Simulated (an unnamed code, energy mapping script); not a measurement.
# NaMoO2: energy mapping under PBE+U (2.4 eV)

How strongly do the moments of NaMoO2 couple under PBE+U (2.4 eV)? The plan is to run several orders and fit a Heisenberg model.

Main program and level: unnamed code; PBE with U = 2.4 eV on Mo d, ortho-atomic projectors, anderson mixing with step 0.5, cutoff 350 eV; plane waves, U on orthogonalised atomic orbitals unless named otherwise, collinear spin, no spin–orbit coupling.

## (1) The structure

Symmetry: R-3m, No. 166, trigonal system. Conventional cell: a = 3.234 Å, b = 3.234 Å, c = 15.658 Å, α = 90.00°, β = 90.00°, γ = 120.00°. Nearest to Na lie 6 O at 2.42 Å. Nearest to Mo lie 6 O at 2.15 Å. O has 3 Mo at 2.15 Å and 3 Na at 2.42 Å nearest. Farther neighbours and most contacts between anions are not listed.

The cell comes from a database of computed structures, and need not be the one that the compound takes in experiment.

The U corrects the self-interaction that lets semilocal functionals spread d and f electrons too far. Its value here is typed, not computed. Settings are also changed on purpose: anderson mixing with step 0.5, cutoff 350 eV.

## (2) Seed run in the crystal's own cell

A corrected shell can settle in several orbital fillings. One parallel run, with an occupation width a fifth wider than the orders use, therefore is to supply the occupation matrices. All orders start from them.

The input, input.yaml:

```yaml
crystal:
  lattice:
    - [1.616775398, 0.933445711, 5.21931681]
    - [-1.616775398, 0.933445711, 5.21931681]
    - [0.0, -1.866891423, 5.21931681]
  atoms:
    - { symbol: Na, position: [0.5, 0.5, 0.5] }
    - { symbol: Mo, position: [0.0, 0.0, 0.0], spin: 2.0 }
    - { symbol: O, position: [0.26510395, 0.26510395, 0.26510395] }
    - { symbol: O, position: [0.73489605, 0.73489605, 0.73489605] }
magnetization:
  spin_polarized: true
kpoints:
  mp_grid: { grid: [9, 9, 9] }
hamiltonian:
  xc: pbe
  hubbard:
    sites: [{ species: Mo, l: d, u_eff: 2.4 }]
    projectors: ortho-atomic
scf:
  occupations: { method: fermi_dirac, width: 0.06 }
  mixing: { algorithm: anderson, beta: 0.5 }
output:
  eigenvalues: true
basis:
  ecutwfc: 350.0
```

Command:

```
dft run input.yaml --threads 4 --pin off --max-ram 8192MiB --backend cpu --events-out ev --progress --plain --runs-dir out
```

Numbers of over 12 decimals in the logs are rounded to 6 here.

Log:

```text
Warning: basis.ecutwfc = 350 eV is below the records' recommended 420 eV, and the density's cutoff is lower with it unless basis.ecutrho_ratio is high enough to keep the records' density cutoff: compare with a run at a higher cutoff
basis.fft_grid_basis auto: the FFT boxes are laid along the combinations [[1, 0, -1], [0, 1, -1], [0, 0, 1]] of the cell's own vectors, 3.234, 3.234 and 5.543 Å long. The dense box has 20×20×36 points. Along the cell's own vectors, as sized, it would have 36×36×36, 3.24 times as many. Of the 12 symmetry operations that the crystal satisfies within crystal.symmetry.tolerance (time reversal apart; of a slab, those that [...]
Engine: dft, aarch64-unknown-linux-gnu
Pseudopotentials: kind: paw
Pseudopotential: Na, paw, valence charge 9, recommended cutoff 420 eV (normal), Na.paw
Pseudopotential: Mo, paw, valence charge 14, recommended cutoff 420 eV (normal), Mo.paw
Pseudopotential: O, paw, valence charge 6, recommended cutoff 420 eV (normal), O.paw
Functional definition: PBE
  parameter kappa = 0.804
  parameter beta = 0.066725
  exchange = pbe_x(kappa = kappa, mu = beta*pi^2/3)
  correlation = pbe_c(beta = beta)
Crystal: 4 atoms, lattice volume = 47.261 Å³
Basis set: ecut = 350 eV, 681 PW (Γ), FFT grids on a1−a3, a2−a3, a3
Bands: 23, of which v1, the nominal top of the filled ones, is band 18 counted from 1 (17 counted from 0)
Symmetry: 12 space group operations
Space group: R-3m (ITA 166), of the structure as read, at distance tolerance 3.6e-5 Å
Magnetic group: BNS 166.97 (UNI 1327), of the structure as read, at distance tolerance 3.6e-5 Å
k-points: 85 of 729
Non-local potential: Na, projectors of the file, l = 0: 3, l = 1: 2, l = 2: 1
Non-local potential: Mo, projectors of the file, l = 0: 3, l = 1: 2, l = 2: 2, l = 3: 1
Non-local potential: O, projectors of the file, l = 0: 2, l = 1: 2, l = 2: 1
PAW form: soft (Blöchl's): semilocal exchange-correlation on the pseudo side does not see the compensation charge
PAW one-centre angular grid: Na, 110 points (default); XC on 64 Gauss nodes
PAW one-centre angular grid: Mo, 590 points (default); XC on 64 Gauss nodes
PAW one-centre angular grid: O, 110 points (default); XC on 64 Gauss nodes
Initial density: superposition of atomic densities (chi_scale 0.1, normalization cell, long waves kept (reshape's long-wave potential 0.17 eV rms))
Starting moments: Σ|m| = 2 μB on 1 of 4 sites
Initial wavefunctions: pseudopotential atomic-orbital guess
Functional: x = pbe(κ = 0.804, μ = 0.219515), c = pbe(β = 0.066725)
SCF iter   1: F=—  HF=-7577.900913 eV  |F-HF|=—  |Δ(HF+E_count)|=         —  Δρ=7.70e-2 (↑7.70e-2 ↓5.44e-2)  dr2=1.25e1  dr2_m=4.42e-1  M=1.898 μB ∫|m|=1.904 μB  β_m=0.50  ethr=3.10e-3  ⟨swp⟩=5.4  Hψ=14834  notcnv=0
[...]
SCF iter  13: F=—  HF=-7576.394784 eV  |F-HF|=—  |Δ(HF+E_count)|=   1.05e-5  Δρ=2.87e-5 (↑2.87e-5 ↓2.63e-5)  dr2=7.72e-7  dr2_m=8.32e-8  M=3.000 μB ∫|m|=3.014 μB  β_m=2.00  ethr=1.10e-8  ⟨swp⟩=2.0  Hψ=6467  notcnv=0  defer=89  κ⁻¹=3.3e-5(r=7)
SCF iter  14: F=—  HF=-7576.394784 eV  |F-HF|=—  |Δ(HF+E_count)|=   6.15e-7  Δρ=1.84e-5 (↑1.73e-5 ↓1.84e-5)  dr2=3.42e-7  dr2_m=5.30e-8  M=3.000 μB ∫|m|=3.014 μB  β_m=2.00  ethr=2.21e-9  ⟨swp⟩=2.2  Hψ=5216  notcnv=0  defer=89  κ⁻¹=2.9e-5(r=7)
SCF iter  15: F=—  HF=-7576.394785 eV  |F-HF|=—  |Δ(HF+E_count)|=   3.05e-7  Δρ=1.56e-5 (↑1.56e-5 ↓1.49e-5)  dr2=1.07e-7  dr2_m=7.72e-8  M=3.000 μB ∫|m|=3.014 μB  β_m=2.00  ethr=9.76e-10  ⟨swp⟩=2.0  Hψ=5600  notcnv=0  defer=89  κ⁻¹=3.0e-5(r=7)
SCF iter  16: F=-7576.394785 eV  HF=-7576.394785 eV  |F-HF|=2.11e-8  |Δ(HF+E_count)|=   2.59e-7  Δρ=5.25e-6 (↑5.25e-6 ↓4.32e-6)  dr2=1.75e-8  dr2_m=4.54e-9  M=3.000 μB ∫|m|=3.014 μB  ethr=2.86e-10  ⟨swp⟩=4.9  Hψ=12239  notcnv=0
SCF 1 converged in 16 iterations: F = -7576.394785 eV  dr2 = 1.75e-8
[...]
this state was not tested for a lower state beside it, because the mixer in use, unlike msr1, does not test its closes by its own steps (another_mixer; see scf.mixing.algorithm and scf.lower_state_search)
SCF converged after 16 iterations
Magnetization: 3.0000 μB (19.0000 up, 16.0000 down)
Absolute magnetization: 3.0138 μB (∫|ρ↑−ρ↓|, with the PAW one-centre terms)
Spin contamination: 0.0098 ħ² per cell (⟨S²⟩ above its minimum at these occupations)
Per-site moments (μB) at R_I (Å): [(0.00163963, 0.998639), (1.767202, 0.887270), (0.088419, 0.887270), (0.088419, 0.887270)]
Free energy (F): -7576.394785 eV
Harris-Foulkes:  -7576.394785 eV  (|F-HF|=2.11e-8)
Internal energy: -7576.394785 eV  (E = F + TS)
E sigma→0 (E₀):  -7576.394785 eV
Entropy (-TS):   -0.000000 eV (-0.000 meV/atom)
Fermi energy:    12.155079 eV
--- Per-component energies (eV) ---
  E_band       = -312.255782
  E_kinetic    = 916.788192
  E_local      = -2788.042738  (includes V_loc(G=0)·N_el)
  E_nonlocal   = 355.116664
  E_hartree    = 965.459083
  E_xc         = -371.257852
  E_vxc        = -468.898686  (∫ρ·V_xc dr)
  E_hubbard    = 1.393949  (on-site DFT+U / exact-exchange correction)
  E_vhub       = -2.610416  (the Hubbard potential's part of the band-sum identity)
  E_paw        = -3781.058474  (= ΣΔE_a)
  E_vpaw       = -255.536299  (= ΣTr[D̂ρ^β])
  E_aug_tail   = 0.006637  (compensation charges beyond the density's cutoff)
  E_ewald      = -2874.800245
  E_smearing   = -0.000000  (= −TS)
  E_closure    = 0.000000  (closes the sum)
  Σ components = -7576.394785   (vs F -7576.394785, Δ=0.00e0)
--- Band table (eV; the first three rows and the last of 170) ---
  k-point 0 ↑: bands = [... 14 lower, 8.3689, 8.3689, 9.4188, 9.4188, 11.2359, 13.4072, 15.5230, 15.5230, ... 1 higher]
  k-point 1 ↑: bands = [... 14 lower, 7.9386, 8.3559, 9.7490, 9.8561, 11.2679, 13.8748, 15.1503, 15.4984, ... 1 higher]
  k-point 2 ↑: bands = [... 14 lower, 7.4125, 8.3459, 9.9969, 10.4089, 11.2308, 14.1678, 15.4839, 15.7021, ... 1 higher]
  k-point 84 ↓: bands = [... 14 lower, 8.0410, 8.2736, 13.6721, 13.9753, 14.4459, 15.3748, 16.6004, 17.1266, ... 1 higher]
Occupation matrices written to <dir>
```

Elapsed: 2.9 s, on 4 threads of Arm Neoverse V2, shared host; peak memory 0.4 GiB; 10 s of CPU time.

The column dr2 measures how far the density is from self-consistency, as an energy; F and HF (Harris–Foulkes) agree once it is small.

Residual by cycle:

cycle, log10 residual and a bar from the least value:
```
        1        1.1 ##############################
        2        0.3 ###########################
        4       -0.7 ########################
        5       -1.5 #####################
        6       -1.8 ####################
        8       -2.5 ##################
        9       -3.0 ################
       11       -4.6 ###########
       12       -5.4 ########
       13       -6.1 ######
       15       -7.0 ###
       16       -7.8
```

The run finished with changed settings (mix = ["anderson", 0.5] and ecut = 350); it serves as a test.

## (3) Run 1 (parallel; cell A, 8 atoms)

The parallel order is the zero of energy for this cell and mesh.

The input, input.yaml:

```yaml
crystal:
  lattice:
    - [1.616775398, -2.800337134, 0.0]
    - [1.616775398, 0.933445711, 5.21931681]
    - [-4.850326194, -2.800337134, 0.0]
  atoms:
    - { symbol: Na, position: [0.5, 0.5, 0.0] }
    - { symbol: Na, position: [0.0, 0.5, 0.5] }
    - { symbol: Mo, position: [0.5, 0.0, 0.5], spin: 2.0 }
    - { symbol: Mo, position: [0.0, 0.0, 0.0], spin: 2.0 }
    - { symbol: O, position: [0.5, 0.79531185, 0.76510395] }
    - { symbol: O, position: [0.0, 0.79531185, 0.26510395] }
    - { symbol: O, position: [0.5, 0.20468815, 0.23489605] }
    - { symbol: O, position: [0.0, 0.20468815, 0.73489605] }
magnetization:
  spin_polarized: true
kpoints:
  mp_grid: { grid: [8, 5, 5] }
hamiltonian:
  xc: pbe
  hubbard:
    sites:
      - { species: Mo, l: d, u_eff: 2.4 }
      - { site: 2, l: d, u_eff: 2.4, starting_ns: [{ spin: up, occupation_matrix: mo2_major }, { spin: down, occupation_matrix: mo2_minor }] }
      - { site: 3, l: d, u_eff: 2.4, starting_ns: [{ spin: up, occupation_matrix: mo2_major }, { spin: down, occupation_matrix: mo2_minor }] }
    projectors: ortho-atomic
    occupation_matrices:
      mo2_major:
        matrix:
          - [0.987, 0.0, 0.0, 0.0, 0.0]
          - [0.0, 0.604, 0.0, 0.0, 0.331]
          - [0.0, 0.0, 0.604, 0.331, 0.0]
          - [0.0, 0.0, 0.331, 0.712, 0.0]
          - [0.0, 0.331, 0.0, 0.0, 0.712]
      mo2_minor:
        matrix:
          - [0.112, 0.0, 0.0, 0.0, 0.0]
          - [0.0, 0.198, 0.0, 0.0, -0.072]
          - [0.0, 0.0, 0.198, -0.072, 0.0]
          - [0.0, 0.0, -0.072, 0.185, 0.0]
          - [0.0, -0.072, 0.0, 0.0, 0.185]
scf:
  occupations: { method: fermi_dirac, width: 0.05 }
  mixing: { algorithm: anderson, beta: 0.5 }
output:
  eigenvalues: true
basis:
  ecutwfc: 350.0
```

Log:

```text
[...]
Crystal: 8 atoms, lattice volume = 94.522 Å³
Basis set: ecut = 350 eV, 1367 PW (Γ)
Bands: 45, of which v1, the nominal top of the filled ones, is band 35 counted from 1 (34 counted from 0)
Symmetry: 8 space group operations
[...]
k-points: 65 of 200
[...]
Starting moments: Σ|m| = 4 μB on 2 of 8 sites
[...]
SCF iter   1: F=—  HF=-15156.967609 eV  |F-HF|=—  |Δ(HF+E_count)|=         —  Δρ=6.83e-2 (↑6.83e-2 ↓5.99e-2)  dr2=1.90e1  dr2_m=9.33e-1  M=5.687 μB ∫|m|=5.689 μB  β_m=1.00  ethr=3.10e-3  ⟨swp⟩=6.0  Hψ=21339  notcnv=0  defer=20
[...]
SCF iter   2: F=—  HF=-15154.505637 eV  |F-HF|=—  |Δ(HF+E_count)|=    2.46e0  Δρ=2.99e-2 (↑2.73e-2 ↓2.99e-2)  dr2=5.13e0  dr2_m=5.40e-2  M=6.000 μB ∫|m|=6.017 μB  β_m=1.00  ethr=3.10e-3  ⟨swp⟩=2.6  Hψ=12485  notcnv=0  defer=349  κ⁻¹=1.0e0(r=1)
[...]
spin=Collinear: Resta preconditioning applied to the charge; magnetization (m = ρ↑ − ρ↓) channel mixes plain (no charge-response kernel on spin).
SCF iter   3: F=—  HF=-15153.174923 eV  |F-HF|=—  |Δ(HF+E_count)|=    1.33e0  Δρ=1.12e-2 (↑1.10e-2 ↓1.12e-2)  dr2=1.14e0  dr2_m=5.06e-3  M=6.000 μB ∫|m|=6.024 μB  β_m=1.00  ethr=3.10e-3  ⟨swp⟩=2.6  Hψ=10657  notcnv=0  defer=371  κ⁻¹=4.7e-2(r=2)
[...]
SCF iter  14: F=-15152.788581 eV  HF=-15152.788581 eV  |F-HF|=1.47e-8  |Δ(HF+E_count)|=   5.82e-8  Δρ=2.55e-6 (↑2.55e-6 ↓2.49e-6)  dr2=7.46e-9  dr2_m=2.33e-9  M=6.000 μB ∫|m|=6.027 μB  ethr=3.97e-11  ⟨swp⟩=1.4  Hψ=16427  notcnv=0
SCF 1 converged in 14 iterations: F = -15152.788581 eV  dr2 = 7.46e-9
[...]
SCF converged after 14 iterations
Magnetization: 6.0000 μB (38.0000 up, 32.0000 down)
Absolute magnetization: 6.0272 μB (∫|ρ↑−ρ↓|, with the PAW one-centre terms)
[...]
Per-site moments (μB) at R_I (Å): [(0.0016384, 0.998639), (0.0016384, 0.998639), (1.767206, 0.887270), (1.767206, 0.887270), (0.088416086693, 0.887270), (0.088416, 0.887270), (0.088416, 0.887270), (0.088416, 0.887270)]
Free energy (F): -15152.788581 eV
[...]
Internal energy: -15152.788581 eV  (E = F + TS)
E sigma→0 (E₀):  -15152.788581 eV
Fermi energy:    12.148528 eV
[...]
--- Specified on-site occupations, and those of the state reported ---
  electrons in the specified blocks: 8.9940 specified, 8.9971 found
  site 2 (l=d) ↑: largest change of an orbital's occupation 0.0007; electrons 3.6190 specified, 3.6204 found; spectral distance 0.0010
[...]
site 2 (l=d) ↓: largest change of an orbital's occupation 0.0005; electrons 0.8780 specified, 0.8781 found; spectral distance 0.0009
[...]
--- Band table (eV; the first three rows and the last of 130) ---
  k-point 0 ↑: bands = [... 31 lower, 8.3687, 9.4051, 9.4186, 9.4186, 10.7040, 10.9156, 11.2358, 13.4069, ... 6 higher]
  k-point 1 ↑: bands = [... 31 lower, 8.3603, 9.6351, 9.6991, 9.7826, 10.7041, 10.9357, 11.2566, 13.8718, ... 6 higher]
  k-point 2 ↑: bands = [... 31 lower, 8.3855, 9.8887, 9.8952, 10.2928, 10.6093, 11.0390, 11.1949, 14.7088, ... 6 higher]
  k-point 64 ↓: bands = [... 31 lower, 8.1571, 13.3408, 13.3408, 14.5706, 14.5706, 15.0135, 15.0135, 16.1619, ... 6 higher]
Occupation matrices written to <dir>
```

The job ended after 8.6 s (4 threads; peak memory 0.61 GiB).

The run ends ferromagnetic.

## (4) Order 2: compensated +−, cell A of 8 atoms

This order reverses 4 of the 6 neighbours at 3.23 Å, 4 of the 6 neighbours at 5.54 Å and 4 of the 6 neighbours at 5.60 Å, counted for an average magnetic atom.

input.yaml, as its differences from that of step 3:

```diff
@@ -9,3 +9,3 @@
     - { symbol: Mo, position: [0.5, 0.0, 0.5], spin: 2.0 }
-    - { symbol: Mo, position: [0.0, 0.0, 0.0], spin: 2.0 }
+    - { symbol: Mo, position: [0.0, 0.0, 0.0], spin: -2.0 }
     - { symbol: O, position: [0.5, 0.79531185, 0.76510395] }
@@ -24,3 +24,3 @@
       - { site: 2, l: d, u_eff: 2.4, starting_ns: [{ spin: up, occupation_matrix: mo2_major }, { spin: down, occupation_matrix: mo2_minor }] }
-      - { site: 3, l: d, u_eff: 2.4, starting_ns: [{ spin: up, occupation_matrix: mo2_major }, { spin: down, occupation_matrix: mo2_minor }] }
+      - { site: 3, l: d, u_eff: 2.4, starting_ns: [{ spin: up, occupation_matrix: mo2_minor }, { spin: down, occupation_matrix: mo2_major }] }
     projectors: ortho-atomic
```

Log:

```text
[...]
Crystal: 8 atoms, lattice volume = 94.522 Å³
Basis set: ecut = 350 eV, 1367 PW (Γ)
Bands: 45, of which v1, the nominal top of the filled ones, is band 35 counted from 1 (34 counted from 0)
Symmetry: 4 space group operations
[...]
k-points: 65 of 200
[...]
Starting moments: Σ|m| = 4 μB on 2 of 8 sites
Starting magnetic order: antiferromagnet; a translation exchanges its spin sublattices: spin-degenerate at every k-point
[...]
SCF iter   1: F=—  HF=-15157.574609 eV  |F-HF|=—  |Δ(HF+E_count)|=         —  Δρ=6.42e-2 (↑6.42e-2 ↓6.42e-2)  dr2=1.98e1  dr2_m=8.72e-1  M=0.000 μB ∫|m|=4.891 μB  β_m=0.50  ethr=3.10e-3  ⟨swp⟩=5.9  Hψ=9829  notcnv=0  defer=21
[...]
SCF iter  11: F=-15153.005948 eV  HF=-15153.005948 eV  |F-HF|=1.22e-8  |Δ(HF+E_count)|=   4.01e-7  Δρ=2.72e-6 (↑2.72e-6 ↓2.72e-6)  dr2=1.13e-8  dr2_m=5.97e-10  M=0.000 μB ∫|m|=5.650 μB  ethr=1.43e-10  ⟨swp⟩=9.9  Hψ=9534  notcnv=0
SCF 1 converged in 11 iterations: F = -15153.005948 eV  dr2 = 1.13e-8
[...]
SCF converged after 11 iterations
Magnetization: 0.0000 μB (35.0000 up, 35.0000 down)
Absolute magnetization: 5.6633 μB (∫|ρ↑−ρ↓|, with the PAW one-centre terms)
[...]
Per-site moments (μB) at R_I (Å): [(-0.00138541, 0.998639), (0.00138541, 0.998639), (1.701913, 0.887270), (-1.701913, 0.887270), (-0.030780, 0.887270), (0.030780, 0.887270), (-0.030780, 0.887270), (0.030780, 0.887270)]
Free energy (F): -15153.005948 eV
[...]
Internal energy: -15153.005948 eV  (E = F + TS)
E sigma→0 (E₀):  -15153.005948 eV
Fermi energy:    12.222926 eV
[...]
--- Specified on-site occupations, and those of the state reported ---
  electrons in the specified blocks: 8.9940 specified, 9.0102 found
[...]
--- Band table (eV; the first three rows and the last of 130) ---
  k-point 0 ↑: bands = [... 31 lower, 8.4162, 9.7324, 10.0140, 10.6833, 13.3833, 13.6476, 14.3240, 14.6609, ... 6 higher]
  k-point 1 ↑: bands = [... 31 lower, 8.4495, 9.8238, 10.2039, 10.8650, 13.3999, 14.0380, 14.3552, 14.6936, ... 6 higher]
  k-point 2 ↑: bands = [... 31 lower, 8.4884, 9.9062, 10.4535, 11.0980, 13.3207, 14.4189, 14.5724, 14.7943, ... 6 higher]
  k-point 64 ↓: bands = [... 31 lower, 8.0737, 9.8210, 10.7521, 10.7848, 13.6842, 14.0417, 14.8160, 15.1490, ... 6 higher]
Occupation matrices written to <dir>
```

Wall time 3.9 s (4 threads); peak memory 0.6 GiB; 15 s of CPU time.

The run ends antiferromagnetic, 108.68 meV a magnetic atom below the parallel order of its cell.

## (5) Run 3 (parallel; cell B, 8 atoms)

A new cell needs its own zero of energy.

This run holds the same structure in another cell (b 5.543 → 3.234 Å, c 5.601 → 10.604 Å, α 109.7 → 81.2°, β 90.0 → 81.2°, γ 90.0 → 60.0°).

The input, input.yaml:

```yaml
crystal:
  lattice:
    - [1.616775398, -2.800337134, 0.0]
    - [3.233550796, 0.0, 0.0]
    - [1.616775398, -0.933445712, 10.43863362]
  atoms:
    - { symbol: Na, position: [0.75, 0.75, 0.75] }
    - { symbol: Na, position: [0.25, 0.25, 0.25] }
    - { symbol: Mo, position: [0.0, 0.0, 0.0], spin: 2.0 }
    - { symbol: Mo, position: [0.5, 0.5, 0.5], spin: 2.0 }
    - { symbol: O, position: [0.867448025, 0.867448025, 0.397655925] }
    - { symbol: O, position: [0.367448025, 0.367448025, 0.897655925] }
    - { symbol: O, position: [0.632551975, 0.632551975, 0.102344075] }
    - { symbol: O, position: [0.132551975, 0.132551975, 0.602344075] }
magnetization:
  spin_polarized: true
kpoints:
  mp_grid: { grid: [9, 9, 9] }
hamiltonian:
  xc: pbe
  hubbard:
    sites:
      - { species: Mo, l: d, u_eff: 2.4 }
      - { site: 2, l: d, u_eff: 2.4, starting_ns: [{ spin: up, occupation_matrix: mo2_major }, { spin: down, occupation_matrix: mo2_minor }] }
      - { site: 3, l: d, u_eff: 2.4, starting_ns: [{ spin: up, occupation_matrix: mo2_major }, { spin: down, occupation_matrix: mo2_minor }] }
    projectors: ortho-atomic
    occupation_matrices:
      mo2_major:
        matrix:
          - [0.987, 0.0, 0.0, 0.0, 0.0]
          - [0.0, 0.604, 0.0, 0.0, 0.331]
          - [0.0, 0.0, 0.604, 0.331, 0.0]
          - [0.0, 0.0, 0.331, 0.712, 0.0]
          - [0.0, 0.331, 0.0, 0.0, 0.712]
      mo2_minor:
        matrix:
          - [0.112, 0.0, 0.0, 0.0, 0.0]
          - [0.0, 0.198, 0.0, 0.0, -0.072]
          - [0.0, 0.0, 0.198, -0.072, 0.0]
          - [0.0, 0.0, -0.072, 0.185, 0.0]
          - [0.0, -0.072, 0.0, 0.0, 0.185]
scf:
  occupations: { method: fermi_dirac, width: 0.05 }
  mixing: { algorithm: anderson, beta: 0.5 }
output:
  eigenvalues: true
basis:
  ecutwfc: 350.0
```

Log:

```text
[...]
Crystal: 8 atoms, lattice volume = 94.522 Å³
Basis set: ecut = 350 eV, 1381 PW (Γ)
Bands: 45, of which v1, the nominal top of the filled ones, is band 35 counted from 1 (34 counted from 0)
Symmetry: 24 space group operations
[...]
k-points: 85 of 729
[...]
Starting moments: Σ|m| = 4 μB on 2 of 8 sites
[...]
k-point 1 ↑: bands = [... 31 lower, 8.3665, 9.4197, 9.4197, 9.4451, 9.4451, 11.0523, 11.2301, 13.4501, ... 6 higher]
  k-point 2 ↑: bands = [... 31 lower, 8.3550, 9.4218, 9.4218, 9.4432, 9.4432, 11.0696, 11.2144, 13.5748, ... 6 higher]
  k-point 84 ↓: bands = [... 31 lower, 7.7709, 13.8390, 13.8393, 14.6153, 14.6223, 14.6444, 14.6505, 16.2565, ... 6 higher]
Occupation matrices written to <dir>
[key lines of the parts left out:]
SCF converged after 14 iterations
Magnetization: 6.0000 μB (38.0000 up, 32.0000 down)
Free energy (F): -15152.790352 eV
Fermi energy:    12.145256 eV
```

It took 11 s on 4 threads; peak memory 0.7 GiB; 44 s of CPU time.

The run ends ferromagnetic. For each magnetic atom its energy differs from the parallel run of the first cell by -0.89 meV, an error that one common reference would have brought in.

(Continued in part 2 of 3.)

[Logs and program files are shortened in this print: banners, set-up blocks, solver, clock and traceback lines can be left out without a mark of their own.]

[Logs are printed without paths, hosts, clocks, repeated set-up lines and the standing remarks that a program may print on its own settings, such as how far it seeks lower states.]

[Hosts, paths, dates, database ids (printed as entryN), source tags and the programs' standing remarks are cut or masked in the printed files.]

[Where a cell is said to come from a database of computed structures, the database is the Materials Project.]
